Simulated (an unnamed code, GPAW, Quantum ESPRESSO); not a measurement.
# Monolayer T-SnS2: surface electronic structure, part 7 of 9

Aim: the bands that angle-resolved photoemission would see on monolayer T-SnS2, and the vacuum level. Spin–orbit coupling is left out of the bands unless a step names it.

unnamed code, Quantum ESPRESSO 7.5 and GPAW 26.7.0; DFT, LDA, plane-wave PAW, default files, scalar-relativistic (the session's first sound run).

So far. Step 4 (Bands by layer): The largest force component on a free atom is 0.087 eV/Å. The relaxation held a dispersion term that this run leaves out, so the two needn't agree; the term doesn't enter the levels.

## (10) GPAW, plane waves

This step: DFT, LDA, PAW datasets of GPAW, plane waves, scalar-relativistic (GPAW 26.7.0).

GPAW, with its own PAW datasets and plane waves, is a further check on the main run's cell.

run.py reads:

```python
import json
import numpy as np
from ase import Atoms
from ase.parallel import paropen
from gpaw import GPAW, PW, FermiDirac, Mixer, MixerDif, setup_paths

atoms = Atoms(['S', 'Sn', 'S'],
              cell=[[3.675847, 0.0, 0.0], [-1.837923, 3.183377, 0.0], [0.0, 0.0, 17.922064]],
              scaled_positions=[[0.666667, 0.333333, 0.580253], [0.333333, 0.666667, 0.5], [0.0, 0.0, 0.419747]],
              pbc=(True, True, True))
params = dict(mode=PW(420),
              xc='LDA',
              kpts={'size': (12, 12, 1), 'gamma': True},
              occupations=FermiDirac(0.02),
              nbands=-8,
              maxiter=200,
              txt='gs.txt',
              mixer=Mixer(0.05, 8, 80))
atoms.calc = calc = GPAW(**params)
atoms.get_potential_energy()
ef = calc.get_fermi_level()
nk, ns = len(calc.get_ibz_k_points()), calc.get_number_of_spins()
out = dict(free=atoms.get_potential_energy(force_consistent=True), ef=ef, nel=calc.get_number_of_electrons(), cell=atoms.cell[:], frac=atoms.get_scaled_positions(wrap=False),
           eig=[[calc.get_eigenvalues(k, s) for k in range(nk)] for s in range(ns)], forces=atoms.get_forces(apply_constraint=False))
out['v'] = calc.get_electrostatic_potential().mean(axis=(0, 1))
out['site_potential'] = calc.get_atomic_electrostatic_potentials()
dos = calc.dos(shift_fermi_level=False)
e = ef + np.arange(-30, 12, 0.05)
out['e'], out['dos'] = e - ef, dos.raw_dos(e, width=0.12)
kpts = [[0.333333, 0.333333, 0.0], [0.316667, 0.316667, 0.0], [0.3, 0.3, 0.0], [0.283333, 0.283333, 0.0], ..., [0.35, 0.3, 0.0]]  # list cut here
bands = calc.fixed_density(kpts=kpts, symmetry='off', txt='bands.txt', convergence={'bands': -2})
out['band_e'] = [[bands.get_eigenvalues(k, s) for k in range(len(kpts))] for s in range(ns)]
bands.write('bands.gpw', mode='all')
with paropen('out.json', 'w') as f:
    json.dump(out, f, default=lambda a: a.tolist())
```

On the command line:

```bash
> OMP_NUM_THREADS=1 mpirun -n 8 gpaw python run.py > run.log
```

Numbers of over 12 decimals in the logs are rounded to 6 here.

What it wrote:

```text
__  _  _
 | _ |_)|_||  |
 |__||  | ||/\| - 26.7.0

units:  Angstrom and eV
cores:  8
OpenMP: True

Versions:

Paths:

Git-hashes:

OMP_NUM_THREADS: 1

Environment variables:
  GPAW_CPUPY:          False
  GPAW_DEBUG:          False
  GPAW_MPI_BACKEND:    cgpaw
  GPAW_MPI_OPTIONS:    None
  GPAW_NO_C_EXTENSION: False
  GPAW_NO_GPU_MPI:     False
  GPAW_TRACE:          False
  GPAW_USE_GPUS:       False

Input parameters:
  mode=PW(ecut=420.0),
  kpts=MonkhorstPack(size=(12, 12, 1), gamma=True),
  maxiter=200,
  mixer=Pulay(name='pulay', nmaxold=8, beta=0.05, weight=80, sigma=0.015, g_ss=None),
  nbands=-8,
  occupations=Occupations(name='fermi-dirac', width=0.02, fixmagmom=False),
  xc=XC(name='LDA')

Diagonalizing LCAO Hamiltonian
Converting LCAO to pw mode

            S
        Sn

       S

Atoms  # Å, Bohr magnetons
|   | symbol |         x |        y |         z |    initial magnetic moments |
|---|--------|-----------|----------|-----------|-----------------------------|
| 0 |      S |  1.837926 | 1.061125 | 10.399331 | ( 0.0000,  0.0000,  0.0000) |
| 1 |     Sn | -0.000002 | 2.122252 |  8.961032 | ( 0.0000,  0.0000,  0.0000) |
| 2 |      S |  0.000000 | 0.000000 |  7.522733 | ( 0.0000,  0.0000,  0.0000) |

Unit cell  # Å
| periodic |         x |        y |         z |   lengths |     angles |
|----------|-----------|----------|-----------|-----------|------------|
|      yes |  3.675847 | 0.000000 |  0.000000 |  3.675847 |  90.000000 |
|      yes | -1.837923 | 3.183377 |  0.000000 |  3.675847 |  90.000000 |
|      yes |  0.000000 | 0.000000 | 17.922064 | 17.922064 | 119.999992 |

Number of symmetries: 1
Symmetry operations  # r_c * U_cc + t_c -> r_c
|   | kind |            matrix            |
|---|------|------------------------------|
| 0 |  E   |  1, 0, 0,  0, 1, 0,  0, 0, 1 |

BZ-sampling:
  Number of BZ points: 144
  Number of IBZ points: 74

  Monkhorst-Pack size: [12, 12, 1]
  Monkhorst-Pack shift: [0.041667, 0.041667, 0.0]

K-points  # in reciprocal-cell coordinates
|     |                                coordinates |     weight |
|-----|--------------------------------------------|------------|
|   0 | ( -0.00000000,  -0.00000000,   0.00000000) | 0.00694444 |
|   1 | ( -0.00000000,   0.08333333,   0.00000000) | 0.01388889 |
|   2 | ( -0.00000000,   0.16666667,   0.00000000) | 0.01388889 |
|   3 | ( -0.00000000,   0.25000000,   0.00000000) | 0.01388889 |
|   4 | ( -0.00000000,   0.33333333,   0.00000000) | 0.01388889 |
|   5 | ( -0.00000000,   0.41666667,   0.00000000) | 0.01388889 |
|   6 | ( -0.00000000,   0.50000000,   0.00000000) | 0.00694444 |
|   7 | (  0.08333333,  -0.41666667,   0.00000000) | 0.01388889 |
|   8 | (  0.08333333,  -0.33333333,   0.00000000) | 0.01388889 |
|   9 | (  0.08333333,  -0.25000000,   0.00000000) | 0.01388889 |
| ... |                                            |            |
|  73 | (  0.50000000,   0.50000000,   0.00000000) | 0.00694444 |

Plane wave coefficients: 4128
Cutoff: 420.0 eV

Spin-components: 1 (collinear spins)
Bands:           21
Projectors:      16
Spin-degeneracy: 2
Datatype:        complex128

  Storage: CPU
  Wave functions: 102_315_360 bytes (12_789_420 per core)
  Projectors: 112_059_680 bytes (14_007_460 per core)

Parallelization:
  kpt:    8
  domain: 1
  band:   1

Density:
  Valence electrons: 26.0
  Components: 1
  Grid points: [18 18 90]
  Charge: 0.0  # |e|

Potential:
  Grid points: [18 18 90]

species:
  S:
    name:    Sulfur
    Z:       16.0
    valence: 6
    core:    10
    charge:  0.0  # [|e|]
    file:    S.LDA.gz
    compensation charges:
      type: gauss
      rc: 0.24  # [Å]
      lmax: 2
    cutoffs:
      filter: 1.77  # [Å]
      core: 1.66  # [Å]
    projectors
    | kind |    occ | energy [eV] | rcut [Å] |
    |------|--------|-------------|----------|
    |   3s |  2.000 |     -17.278 |    0.974 |
    |   3p |  4.000 |      -7.106 |    0.979 |
    |    s |        |       9.933 |    0.974 |
    |    p |        |      20.105 |    0.979 |
    |    d |        |       0.000 |    0.900 |

    Using partial waves for S as LCAO basis

  Sn:
    name:    Tin
    Z:       50.0
    valence: 14
    core:    36
    charge:  0.0  # [|e|]
    file:    Sn.LDA.gz
    compensation charges:
      type: gauss
      rc: 0.38  # [Å]
      lmax: 2
    cutoffs:
      filter: 2.23  # [Å]
      core: 2.35  # [Å]
    projectors
    | kind |    occ | energy [eV] | rcut [Å] |
    |------|--------|-------------|----------|
    |   5s |  2.000 |     -10.799 |    1.201 |
    |   5p |  2.000 |      -3.869 |    1.270 |
    |   4d | 10.000 |     -25.910 |    1.185 |
    |    s |        |      16.413 |    1.201 |
    |    p |        |      23.342 |    1.270 |
    |    d |        |       1.302 |    1.185 |

    Using partial waves for Sn as LCAO basis

Reference energy: -189514.754698  # eV

eigensolver:
  PPCG
  Converge bands: occupied
  niter=2

density mixing:
  Pulay-Mixer
  Linear mixing parameters: 0.05
  Old densities: 8
  Fourier metric: weight=80, sigma=0.015

occupation numbers:
  Fermi-Dirac:
    width: 0.0200  # eV

poisson solver:
  ecut: 3360.0  # eV

xc functional:
  name: None

convergence criteria:
- Maximum [total energy] change in last 3 cyles: 0.0005 eV / valence electron
- Maximum integral of absolute [dens]ity change: 0.0001 electrons / valence electron
- Maximum integral of absolute [eigenst]ate change: 4e-08 eV^2 / valence electron
maximum number of iterations: 200

SCF iterations
|iter     |      energy | eigst |  dens |
|---------|-------------|-------|-------|
|iter:   1|  -15.531731 | +0.14 |       |
|iter:   2|  -15.451145 | -1.53 | -1.15 |
|iter:   3|  -15.117941 | -1.84 | -1.20 |
|iter:   4|  -15.089232 | -2.46 | -1.46 |
|iter:   5|  -15.069119 | -2.62 | -1.60 |
|iter:   6|  -15.078362 | -2.71 | -1.94 |
|iter:   7|  -15.063904 | -3.03 | -2.03 |
|iter:   8|  -15.063955 | -4.61 | -2.98 |
|iter:   9|  -15.063941c| -5.36 | -3.10 |
|iter:  10|  -15.063927c| -5.86 | -3.37 |
|iter:  11|  -15.063930c| -6.60 | -3.72 |
|iter:  12|  -15.063930c| -7.58c| -4.38c|

Converged in 12 steps
Energy contributions relative to reference atoms: (reference = -189514.754698)

Energy contributions:
  Kinetic:          19.129572
  Coulomb:         -17.695513
  Zero:              0.034454
  External:          0.000000
  Xc:              -16.532443
  Entropy:          -0.000000
  Spinorbit:         0.000000
  ----------------------------
  Free energy:     -15.063930
  Extrapolated:    -15.063930

dipole moment: (-7.212686, -9.444471, -0.000004)  # |e|*Ang

Fermi level: -2.376
Eigenvalues  # (at kpt = [-0.000, -0.000, 0.000])
| band index |      eig [eV] | occ [0-2] |
|------------|---------------|-----------|
|          0 |       -24.007 |     2.000 |
|        ... |               |           |
|          5 |       -16.877 |     2.000 |
|          6 |       -14.966 |     2.000 |
|          7 |        -8.147 |     2.000 |
|          8 |        -4.088 |     2.000 |
|          9 |        -3.936 |     2.000 |
|         10 |        -3.936 |     2.000 |
|         11 |        -3.505 |     2.000 |
|         12 |        -3.505 |     2.000 |
|         13 |        -1.078 |     0.000 |
|         14 |         0.210 |     0.000 |
|         15 |         1.894 |     0.000 |
|         16 |         1.894 |     0.000 |
|         17 |         3.168 |     0.000 |
|         18 |         3.287 |     0.000 |
|         19 |         4.211 |     0.000 |
|         20 |         5.410 |     0.000 |

Gap: 1.534 eV
Transition (v -> c):
  (s=0, k=24, n=12, [0.17, -0.00, 0.00]) -> (s=0, k=73, n=13, [0.50, 0.50, 0.00])
Direct/indirect transitions are different
Direct gap: 1.756 eV
Transition at: (s=0, k=73, n=12, [0.50, 0.50, 0.00])

Forces  # eV/Ang
|        x |        y |        z |
|----------|----------|----------|
|  0.00001 |  0.00000 |  0.05756 |  # S    0
|  0.00002 | -0.00001 | -0.00003 |  # Sn   1
| -0.00005 |  0.00001 | -0.05714 |  # S    2

```

This step gave:

* free energy: -15.06 eV
* Fermi energy: -2.376 eV
* gap on the k-mesh: 1.534 eV
* ionisation potential, upper face: 7.028 eV
* upper vacuum level less the lowest empty level (Kohn–Sham affinity): 5.494 eV
* ionisation potential, lower face: 7.028 eV

A(k,E), total over k along the path and E. Zero: valence-band maximum.

Values in eV⁻¹, 12 rows by 16 columns, each cell a mean:
```
0.78 0.89 1.05 1.76 1.51 1.19 1.38 1.32 1.60 1.12 0.64 0.70 0.45 0.69 1.27 0.77
0.04 0.05 0.08 0.20 0.97 1.20 0.57 0.77 0.99 0.86 0.84 0.85 0.85 0.50 0.06 0.04
0.11 0.11 0.14 0.24 0.40 0.49 0.88 0.75 0.28 0.11 0.06 0.06 0.06 0.05 0.06 0.11
0.79 0.79 0.76 0.68 0.54 0.78 0.86 0.85 0.74 0.82 0.67 0.15 0.08 0.42 0.83 0.79
0.05 0.05 0.05 0.05 0.06 0.08 0.12 0.10 0.07 0.07 0.26 0.78 0.84 0.51 0.07 0.05
0.19 0.46 0.68 0.49 0.38 0.96 1.50 1.17 0.89 0.88 0.85 0.77 0.66 0.35 0.25 0.18
1.57 1.29 1.11 1.85 2.29 2.67 2.82 3.00 2.30 1.13 0.98 1.05 1.17 1.45 1.52 1.59
0.10 0.41 0.91 0.51 1.37 0.79 0.11 0.28 1.05 1.58 1.65 1.53 1.36 0.96 0.45 0.10
1.27 1.32 1.03 1.52 0.45 0.06 0.04 0.05 0.22 0.83 0.36 0.27 0.43 0.84 1.23 1.24
1.33 0.99 0.77 0.14 0.08 0.12 0.14 0.13 0.09 0.10 0.65 0.83 0.81 0.83 1.01 1.37
0.04 0.06 0.08 0.58 0.83 0.77 0.74 0.75 0.80 0.79 0.20 0.08 0.12 0.10 0.06 0.04
0.02 0.37 0.80 0.31 0.04 0.03 0.02 0.03 0.03 0.09 0.70 0.73 0.30 0.21 0.10 0.02
```
Columns: k along the path (Å⁻¹) from 0 to 2.70; rows upwards: E (eV) from -6.69 to 6.21.

Peaks of A(k,E) at the labelled points: for each region the eleven nearest the zero at most, each over 6 % of that point's highest, and the highest may be left out; weight and spread sum the levels within three half widths or 0.3 eV, so near peaks share levels. Peaks of the spectral function, the first 40 of 53 rows:

| point | weight on | E (eV) | A (1/eV) | weight near the peak | rms spread of levels (eV) |
| --- | --- | --- | --- | --- | --- |
| K | total | -3.59 | 6.532 | 2 | 0 |
| K | total | -3.17 | 3.52 | 1 | 0 |
| K | total | -0.53 | 6.372 | 2 | 0 |
| K | total | 2.79 | 3.192 | 1 | 0 |
| K | total | 6.31 | 6.361 | 2 | 0 |
| K | top | -3.59 | 1.772 | 0.539 | 0 |
| K | top | -3.17 | 1.127 | 0.326 | 0 |
| K | top | -0.53 | 2.157 | 0.677 | 0 |
| K | top | 2.79 | 0.991 | 0.311 | 0 |
| K | top | 6.31 | 1.63 | 0.512 | 0 |
| K | middle | -3.59 | 1.873 | 0.583 | 0 |
| K | middle | -3.17 | 0.447 | 0.109 | 0 |
| K | middle | -0.53 | 1.025 | 0.321 | 0 |
| K | middle | 2.79 | 0.953 | 0.299 | 0 |
| K | middle | 6.31 | 2.357 | 0.741 | 0 |
| Γ | total | -4.77 | 3.166 | 1 | 0 |
| Γ | total | -0.55 | 7.67 | 3 | 0.071 |
| Γ | total | -0.13 | 6.736 | 2 | 0 |
| Γ | total | 2.31 | 3.235 | 1 | 0 |
| Γ | total | 3.59 | 3.23 | 1 | 0 |
| Γ | total | 5.29 | 6.361 | 2 | 0 |
| Γ | top | -4.77 | 0.949 | 0.3 | 0 |
| Γ | top | -0.55 | 2.362 | 0.92 | 0.071 |
| Γ | top | -0.13 | 2.301 | 0.688 | 0 |
| Γ | top | 2.31 | 0.644 | 0.198 | 0 |
| Γ | top | 3.59 | 0.75 | 0.232 | 0 |
| Γ | top | 5.29 | 1.122 | 0.351 | 0 |
| Γ | middle | -4.77 | 1.077 | 0.341 | 0 |
| Γ | middle | -0.55 | 1.318 | 0.534 | 0.072 |
| Γ | middle | -0.13 | 0.773 | 0.22 | 0 |
| Γ | middle | 2.31 | 1.054 | 0.328 | 0 |
| Γ | middle | 3.59 | 0.816 | 0.251 | 0 |
| Γ | middle | 5.29 | 2.958 | 0.936 | 0 |
| M | total | -4.35 | 3.18 | 1 | 0 |
| M | total | -2.37 | 3.364 | 1 | 0 |
| M | total | -1.93 | 3.371 | 1 | 0 |
| M | total | -0.37 | 4.102 | 2 | 0.084 |
| M | total | -0.23 | 4.1 | 2 | 0.084 |
| M | total | 1.53 | 3.195 | 1 | 0 |
| M | total | 4.69 | 3.195 | 1 | 0 |

From the valence-band maximum. The planar mean, electrostatic potential by z:

| z (Å) | planar mean, electrostatic potential (eV) |
| --- | --- |
| 0 | 7.03 |
| 1 | 7.03 |
| 2 | 7.03 |
| 3 | 7.03 |
| 4 | 7.03 |
| 5 | 7.01 |
| 6 | 6.68 |
| 7 | -0.378 |
| 8 | -5.31 |
| 9 | -15.0 |
| 10 | -6.35 |
| 11 | 1.07 |
| 12 | 6.75 |
| 13 | 7.02 |
| 14 | 7.03 |
| 15 | 7.03 |
| 16 | 7.03 |
| 17 | 7.03 |

The DOS has structure finer than the step of the table below, so its rows give means over 0.5 eV, whole bins alone (the curve runs from -22.0 to 7.26 eV). Peaks (eV: height): -20.54: 37.3, -10.94: 5.62, -0.24: 7.11, 6.26: 6.30.

The DOS by E, zero at the valence-band maximum; means over each step:

| E (eV) | DOS (states/eV/cell) |
| --- | --- |
| -21.5 | 0 |
| -21.0 | 1.36 |
| -20.5 | 18.6 |
| -20.0 | 0.0287 |
| -19.5 | 0 |
| -19.0 | 0 |
| -18.5 | 0 |
| -18.0 | 0 |
| -17.5 | 0 |
| -17.0 | 0 |
| -16.5 | 0 |
| -16.0 | 0 |
| -15.5 | 0 |
| -15.0 | 0 |
| -14.5 | 0 |
| -14.0 | 9.0e-5 |
| -13.5 | 0.320 |
| -13.0 | 0.676 |
| -12.5 | 0.727 |
| -12.0 | 0.943 |
| -11.5 | 1.85 |
| -11.0 | 3.30 |
| -10.5 | 0.186 |
| -10.0 | 0 |
| -9.5 | 0 |
| -9.0 | 0 |
| -8.5 | 0 |
| -8.0 | 0 |
| -7.5 | 0.00571 |
| -7.0 | 0.987 |
| -6.5 | 1.03 |
| -6.0 | 0.585 |
| -5.5 | 0.566 |
| -5.0 | 0.735 |
| -4.5 | 0.403 |
| -4.0 | 1.75 |
| -3.5 | 1.25 |
| -3.0 | 1.51 |
| -2.5 | 2.11 |
| -2.0 | 2.53 |
| -1.5 | 1.16 |
| -1.0 | 1.90 |
| -0.5 | 4.98 |
| 0.0 | 2.50 |
| 0.5 | 0.00191 |
| 1.0 | 9.0e-5 |
| 1.5 | 0.260 |
| 2.0 | 0.826 |
| 2.5 | 1.69 |
| 3.0 | 1.22 |
| 3.5 | 0.0267 |
| 4.0 | 0.167 |
| 4.5 | 0.563 |
| 5.0 | 1.89 |
| 5.5 | 1.43 |
| 6.0 | 2.90 |
| 6.5 | 4.56 |
| 7.0 | 3.78 |

Levels are drawn here with a half width of 0.1 eV, so heights of A(k,E) don't compare between steps with other widths.

(Continued in part 8 of 9.)

[Logs are printed without paths, hosts, clocks, repeated set-up lines and the standing remarks that a program may print on its own settings, such as how far it seeks lower states.]

[Hosts, paths, dates, database ids (printed as entryN), source tags and the programs' standing remarks are cut or masked in the printed files.]

[Maps of the electrostatic potential energy from the unnamed code leave out the sawtooth potential of an applied field or a dipole correction, so their vacuum need not be flat; work functions include it.]
